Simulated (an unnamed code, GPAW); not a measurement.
# Energy-loss spectra of GaO (model structure) at finite momentum

What would EELS show for GaO (model structure) at finite q? The structure is a model built here, which may or may not match a known phase. It was built so: All S replaced by O in the R-3m structure of GaS. The cell is first relaxed with the unnamed code.

Method: DFT, LDA, plane-wave PAW (GPAW data sets), scalar-relativistic, RPA, finite momentum transfer, in GPAW 26.7.0.

## 1. Starting point

Symmetry: R-3m, No. 166, trigonal system. The conventional cell has a = 3.046 Å, b = 3.046 Å, c = 20.262 Å, α = 90.00°, β = 90.00°, γ = 120.00°. Nearest to Ga lie 3 O at 1.98 Å and 1 Ga at 2.06 Å. Nearest to O lie 3 Ga at 1.98 Å. All S replaced by O in the R-3m structure of GaS. Farther neighbours and most contacts between anions are not listed.

## 2. Relaxation

The structure was built or cut out here, so it is relaxed before any spectrum is computed.

This step: DFT, LDA, plane-wave PAW, default files, scalar-relativistic, relaxation (unnamed code).

input.yaml

```yaml
crystal:
  lattice:
    - [1.52321626, 0.87942932, 6.75395473]
    - [-1.52321626, 0.87942932, 6.75395473]
    - [0.0, -1.75885864, 6.75395473]
  atoms:
    - { symbol: Ga, position: [0.05082419, 0.05082419, 0.05082419] }
    - { symbol: Ga, position: [0.94917581, 0.94917581, 0.94917581] }
    - { symbol: O, position: [0.76194813, 0.76194813, 0.76194813] }
    - { symbol: O, position: [0.23805187, 0.23805187, 0.23805187] }
kpoints:
  mp_grid: { grid: [9, 9, 9] }
scf:
  occupations: { method: fermi_dirac, width: 0.05 }
hamiltonian:
  xc: lda
output:
  forces: true
  stress: true
relax:
  f_tol: 0.02
  max_steps: 50
  cell: {}
```

The run is started by

```bash
> dft run input.yaml --threads 1 --pin off --max-ram 4096MiB --backend cpu --events-out ev --progress --plain --runs-dir out
```

Numbers of over 12 decimals in the logs are rounded to 6 here.

What it wrote:

```text
[...]
cell:  # Å, volume = 49.2228 Å³
    - [1.530176, 0.883448, 6.068661]
    - [-1.530176, 0.883448, 6.068661]
    - [0, -1.766895, 6.068661]
  atoms:
    - { symbol: Ga, position: [0.067316, 0.067316, 0.067316] }
    - { symbol: Ga, position: [0.932684, 0.932684, 0.932684] }
    - { symbol: O, position: [0.771933, 0.771933, 0.771933] }
    - { symbol: O, position: [0.228067, 0.228067, 0.228067] }
[key lines of the parts left out:]
SCF converged after 5 iterations
Free energy (F): -8525.399833 eV
Fermi energy:    8.862343 eV
P = ⅓ Tr σ = 0.0021 GPa (0.021 kbar)
```

Elapsed: 60 s, on 1 thread of Arm Neoverse V2, shared host; peak memory 0.37 GiB.

The steps of the relaxation:

| step | energy less that of the first step (eV) | largest force component (eV/Å) | pressure (GPa) | volume (Å³) |
| --- | --- | --- | --- | --- |
| 1 | 0.0000 | 7.2444 | -0.03 | 54.28 |
| 2 | -1.0708 | 1.9118 | -5.66 | 53.90 |
| 3 | -1.2339 | 0.7233 | -1.01 | 51.68 |
| 4 | -1.2694 | 0.1784 | 1.25 | 50.00 |
| 5 | -1.2762 | 0.0284 | 0.78 | 49.80 |
| 6 | -1.2787 | 0.0118 | 0.09 | 49.69 |
| 7 | -1.2789 | 0.0124 | 0.07 | 49.66 |
| 8 | -1.2788 | 0.0003 | 0.00 | 49.67 |
| 9* | -1.2685 | 0.0018 | -0.38 | 49.67 |
| 10 | -1.2716 | 0.0085 | 0.06 | 49.21 |
| 11 | -1.2713 | 0.0013 | 0.01 | 49.27 |
| 12* | -1.2696 | 0.0011 | -0.05 | 49.27 |
| 13 | -1.2699 | 0.0012 | 0.01 | 49.22 |
| 14* | -1.2696 | 0.0011 | 0.00 | 49.22 |

Relaxation steps marked * repeat the geometry before them on a plane-wave basis chosen anew for their cell, so energy and pressure can jump there.

The run keeps the 12 symmetry operations that it works with, so distortions that break them were not tested.

| conventional cell, symmetrised | before | after | change |
| --- | --- | --- | --- |
| a (Å) | 3.046 | 3.060 | +0.5 % |
| b (Å) | 3.046 | 3.060 | +0.5 % |
| c (Å) | 20.262 | 18.206 | -10.1 % |
| volume (Å³/atom) | 13.57 | 12.31 | -9.3 % |

The atoms that moved most (Å, as changes of fractional coordinates times the final cell):

| atom | dx | dy | dz | length |
| --- | --- | --- | --- | --- |
| Ga1 | 0.000 | 0.000 | 0.300 | 0.300 |
| Ga2 | 0.000 | 0.000 | -0.300 | 0.300 |
| O4 | 0.000 | 0.000 | -0.182 | 0.182 |
| O3 | 0.000 | 0.000 | 0.182 | 0.182 |

The relaxed structure:

```cif
data_structure
_symmetry_space_group_name_H-M 'P 1'
_symmetry_Int_Tables_number 1
_cell_length_a 6.3206
_cell_length_b 6.3206
_cell_length_c 6.3206
_cell_angle_alpha 28.020
_cell_angle_beta 28.020
_cell_angle_gamma 28.020
_cell_volume 49.22
loop_
_atom_site_label
_atom_site_type_symbol
_atom_site_fract_x
_atom_site_fract_y
_atom_site_fract_z
_atom_site_occupancy
Ga1 Ga 0.06732 0.06732 0.06732 1
Ga2 Ga 0.93268 0.93268 0.93268 1
O3 O 0.77193 0.77193 0.77193 1
O4 O 0.22807 0.22807 0.22807 1
```

The relaxation ends with a largest force component of 0.0011 eV/Å and a pressure of 0.00 GPa.

## 3. Ground state

First the ground state: is it a metal or has it a gap?

This step: DFT, LDA, plane-wave PAW (GPAW data sets), scalar-relativistic, ground state (GPAW 26.7.0).

gs.py

```python
from ase import Atoms
from ase.dft.bandgap import bandgap
from gpaw import GPAW, PW, FermiDirac

atoms = Atoms(['Ga', 'Ga', 'O', 'O'],
              cell=[[1.53017598, 0.88344751, 6.06866107],
                    [-1.53017598, 0.88344751, 6.06866107],
                    [0.00000000, -1.76689503, 6.06866107]],
              scaled_positions=[[0.06731633, 0.06731633, 0.06731633],
                                [0.93268367, 0.93268367, 0.93268367],
                                [0.77193253, 0.77193253, 0.77193253],
                                [0.22806747, 0.22806747, 0.22806747]],
              pbc=[True, True, True])
atoms.calc = GPAW(mode=PW(400), xc='LDA', kpts={'size': (8, 8, 8), 'gamma': True},
                  occupations=FermiDirac(0.05), maxiter=150, txt='gs.txt')
print('energy (eV)', atoms.get_potential_energy())
print('Fermi level (eV)', atoms.calc.get_fermi_level())
print('valence electrons', atoms.calc.get_number_of_electrons())
print('gap (eV)', bandgap(atoms.calc, output=None)[0])
print('direct gap (eV)', bandgap(atoms.calc, direct=True, output=None)[0])
atoms.calc.write('gs.gpw')
```

The run is started by

```bash
> OMP_NUM_THREADS=1 python gs.py
```

What it wrote:

```text
__  _  _
 | _ |_)|_||  |
 |__||  | ||/\| - 26.7.0

Versions:
  Python: 3.12.14
  ASE:    3.29.0
  Numpy:  2.5.5
  Scipy:  1.18.1
  Libxc:  7.0.0

Input parameters:
  mode=PW(ecut=400.0),
  kpts=MonkhorstPack(size=(8, 8, 8), gamma=True),
  maxiter=150,
  occupations=Occupations(name='fermi-dirac', width=0.05, fixmagmom=False),
  xc=XC(name='LDA')

Diagonalizing LCAO Hamiltonian
Converting LCAO to pw mode

       Ga

[...]
|          1 |       -13.780 |     2.000 |
|          2 |        -2.300 |     2.000 |
[...]
|         13 |        15.185 |     0.000 |
|         14 |        17.325 |     0.000 |

Gap: 0.705 eV
Transition (v -> c):
  (s=0, k=149, n=8, [0.50, 0.50, 0.50]) -> (s=0, k=149, n=9, [0.50, 0.50, 0.50])
No difference between direct/indirect transitions

--- standard output ---
energy (eV) -21.075651
Fermi level (eV) 5.678142
valence electrons 18.0
gap (eV) 0.705185
direct gap (eV) 0.705185
[key lines of the parts left out:]
Converged in 9 steps
Free energy:     -21.075653
dipole moment: (-0.000000, 0.000000, -0.000265)  # |e|*Ang
```

Numbers from this step:

| Quantity | Value |
| --- | --- |
| energy | -21.08 eV |
| Fermi energy | 5.678 eV |
| gap on the k-mesh | 0.7052 eV |
| direct gap on the mesh | 0.7052 eV |
| electrons | 18 |

There is a gap, 0.71 eV on this mesh (points off the mesh can give less).

## 4. Bands for the response

At the fixed density, many empty bands are solved on the mesh of the response, since the spectrum sums over them.

This step: DFT, LDA, plane-wave PAW (GPAW data sets), scalar-relativistic, bands at fixed density (GPAW 26.7.0).

nscf.py

```python
from ase.dft.bandgap import bandgap
from gpaw import GPAW, FermiDirac

calc = GPAW('gs.gpw').fixed_density(kpts={'size': (10, 10, 10), 'gamma': True}, nbands=41, convergence={'bands': 35},
                                    occupations=FermiDirac(0.001), txt='nscf.txt')
print('gap (eV)', bandgap(calc, output=None)[0])
print('direct gap (eV)', bandgap(calc, direct=True, output=None)[0])
print('top band over the Fermi level (eV)', min(calc.get_eigenvalues(kpt=k)[34] for k in range(len(calc.get_ibz_k_points()))) - calc.get_fermi_level())
calc.write('full.gpw', mode='all')
```

The run is started by

```bash
> OMP_NUM_THREADS=1 python nscf.py
```

What it wrote:

```text
Diagonalizing LCAO Hamiltonian
Converting LCAO to pw mode
convergence criteria:
- Maximum integral of absolute [eigenst]ate change: 4e-08 eV^2 / valence electron
maximum number of iterations: 150

SCF iterations
|iter     |      energy | eigst |  dens |
|iter:   1||             | +3.24 |       |
|iter:   2||             | +1.69 |       |
|iter:   3||             | +0.55 |       |
[...]
|iter:   9||             | -6.25 |       |
|iter:  10||             | -7.15 |       |
|iter:  11||             | -7.71c|       |
SCF steps: 11
  __  _  _
 | _ |_)|_||  |
 |__||  | ||/\| - 26.7.0

Versions:
  Python: 3.12.14
  ASE:    3.29.0
  Numpy:  2.5.5
  Scipy:  1.18.1
  Libxc:  7.0.0

Input parameters:
  mode=PW(ecut=400.0),
  convergence={'bands': 35},
  gpts=array([30, 30, 30]),
  kpts=MonkhorstPack(size=(10, 10, 10), gamma=True),
  maxiter=150,
  nbands=41,
  occupations=Occupations(name='fermi-dirac', width=0.001, fixmagmom=False),
  parallel={},
  xc=XC(name='LDA')

--- standard output ---
gap (eV) 0.705185
direct gap (eV) 0.705185
top band over the Fermi level (eV) 27.558533
```

## 5. Loss at finite momentum

At finite momentum transfer the loss function −Im 1/ε shows plasmons and single-particle transitions.

This step: DFT, LDA, plane-wave PAW (GPAW data sets), scalar-relativistic, RPA, finite momentum transfer (GPAW 26.7.0).

eels.py

```python
import numpy as np
from gpaw.response.df import DielectricFunction

df = DielectricFunction('full.gpw', frequencies={'type': 'nonlinear', 'domega0': 0.03, 'omega2': 8},
                        ecut=50,
                        eta=0.2,
                        nbands=35,
                        txt='df.txt')
for i, q_c in enumerate([[0.0000000000, 0.1000000000, 0.0000000000], [0.0000000000, 0.2000000000, 0.0000000000], [0.0000000000, 0.4000000000, 0.0000000000], [0.0000000000, 0.5000000000, 0.0000000000]]):
    df.get_eels_spectrum(xc='RPA', q_c=np.array(q_c), filename=f'eels_{i}.csv')
```

The run is started by

```bash
> OMP_NUM_THREADS=1 python eels.py
```

What it wrote:

```text
Using integrator: PointIntegrator
NonLinearFrequencyDescriptor(from 0.000 to 50.231 eV, 466 points)
Nonperiodic BCs:  [False False False]
Using integrator: PointIntegrator
NonLinearFrequencyDescriptor(from 0.000 to 50.231 eV, 466 points)
Nonperiodic BCs:  [False False False]

Calculating chi0 body with:
    Ground state adapter containing:
    Number of spins: 1
    Number of kpoints: 1000
    Number of irreducible kpoints: 282
    Number of completely occupied states: 9
    Number of partially occupied states: 9

    Linear response parametrization:
    q_c: [0.0, 0.1, 0.0]
    Number of frequency points: 466
    Planewave cutoff: 50.0
    Number of bands: 35
    Number of planewaves: 40
    Broadening (eta): 0.2

Integrating chi0 body.

Symmetries of q_c:
    Direct symmetries (Uq -> q): 1
    Indirect symmetries (TUq -> q): 0
In total 1 allowed symmetries.

  ( 1  0  0)
  ( 0  1  0)
  ( 0  0  1)

1000 groups of equivalent kpoints. 0.0% reduction.

Integral kind: spectral function
```

This step gave:

- centre of weight of the strongest loss peak in the window: 21.66 eV

The loss function −Im 1/ε(q,E) has structure finer than the step of the table below, so its rows give means over 2 eV, whole bins alone (the curve runs from 0 to 27.5 eV). Peaks (eV: height): q = 0.24 Å⁻¹ 22.0: 2.05; q = 0.48 Å⁻¹ 22.2: 1.93; q = 0.96 Å⁻¹ 18.5: 1.03, 22.2: 1.24; q = 1.20 Å⁻¹ 18.6: 0.871, 22.2: 0.940, 24.5: 0.937.

The momentum lies along (-0.86, 0.49, 0.14); shown as far as the bands summed reach, 27 eV; sum at mesh points, not converged in k. Loss function −Im 1/ε(q,E) against energy loss; means over each step:

| energy loss (eV) | q = 0.24 Å⁻¹ | q = 0.48 Å⁻¹ | q = 0.96 Å⁻¹ | q = 1.20 Å⁻¹ |
| --- | --- | --- | --- | --- |
| 2 | 0.0108 | 0.0109 | 0.00881 | 0.00673 |
| 4 | 0.0866 | 0.0783 | 0.0543 | 0.0407 |
| 6 | 0.141 | 0.126 | 0.0832 | 0.0710 |
| 8 | 0.192 | 0.174 | 0.107 | 0.0814 |
| 10 | 0.232 | 0.230 | 0.186 | 0.159 |
| 12 | 0.399 | 0.359 | 0.289 | 0.267 |
| 14 | 0.484 | 0.486 | 0.413 | 0.352 |
| 16 | 0.720 | 0.691 | 0.609 | 0.551 |
| 18 | 1.10 | 1.05 | 0.874 | 0.745 |
| 20 | 1.55 | 1.34 | 0.925 | 0.735 |
| 22 | 1.95 | 1.80 | 1.15 | 0.882 |
| 24 | 1.42 | 1.40 | 1.11 | 0.871 |
| 26 | 0.952 | 0.915 | 0.895 | 0.811 |

## 6. Results

```json
{
  "centre of weight of the strongest loss peak in the window (loss at finite momentum, q = 0.24 per Å)": "21.7 eV"
}
```

What this shows: At q = 0.24 Å⁻¹ the loss function has distinct maxima near 19.3 eV and 22.0 eV. Heights and fine structure depend on the k-mesh and the broadening typed. The window ends at 27 eV, and stronger loss can lie above it. Excitons are missing, and the LDA gap shifts the onset of loss.

[Machine, clock and banner lines and Python warnings are left out of the logs.]

[Logs are printed without paths, hosts, clocks, repeated set-up lines and the standing remarks that a program may print on its own settings, such as how far it seeks lower states.]

[Hosts, paths, dates, database ids (printed as entryN), source tags and the programs' standing remarks are cut or masked in the printed files.]
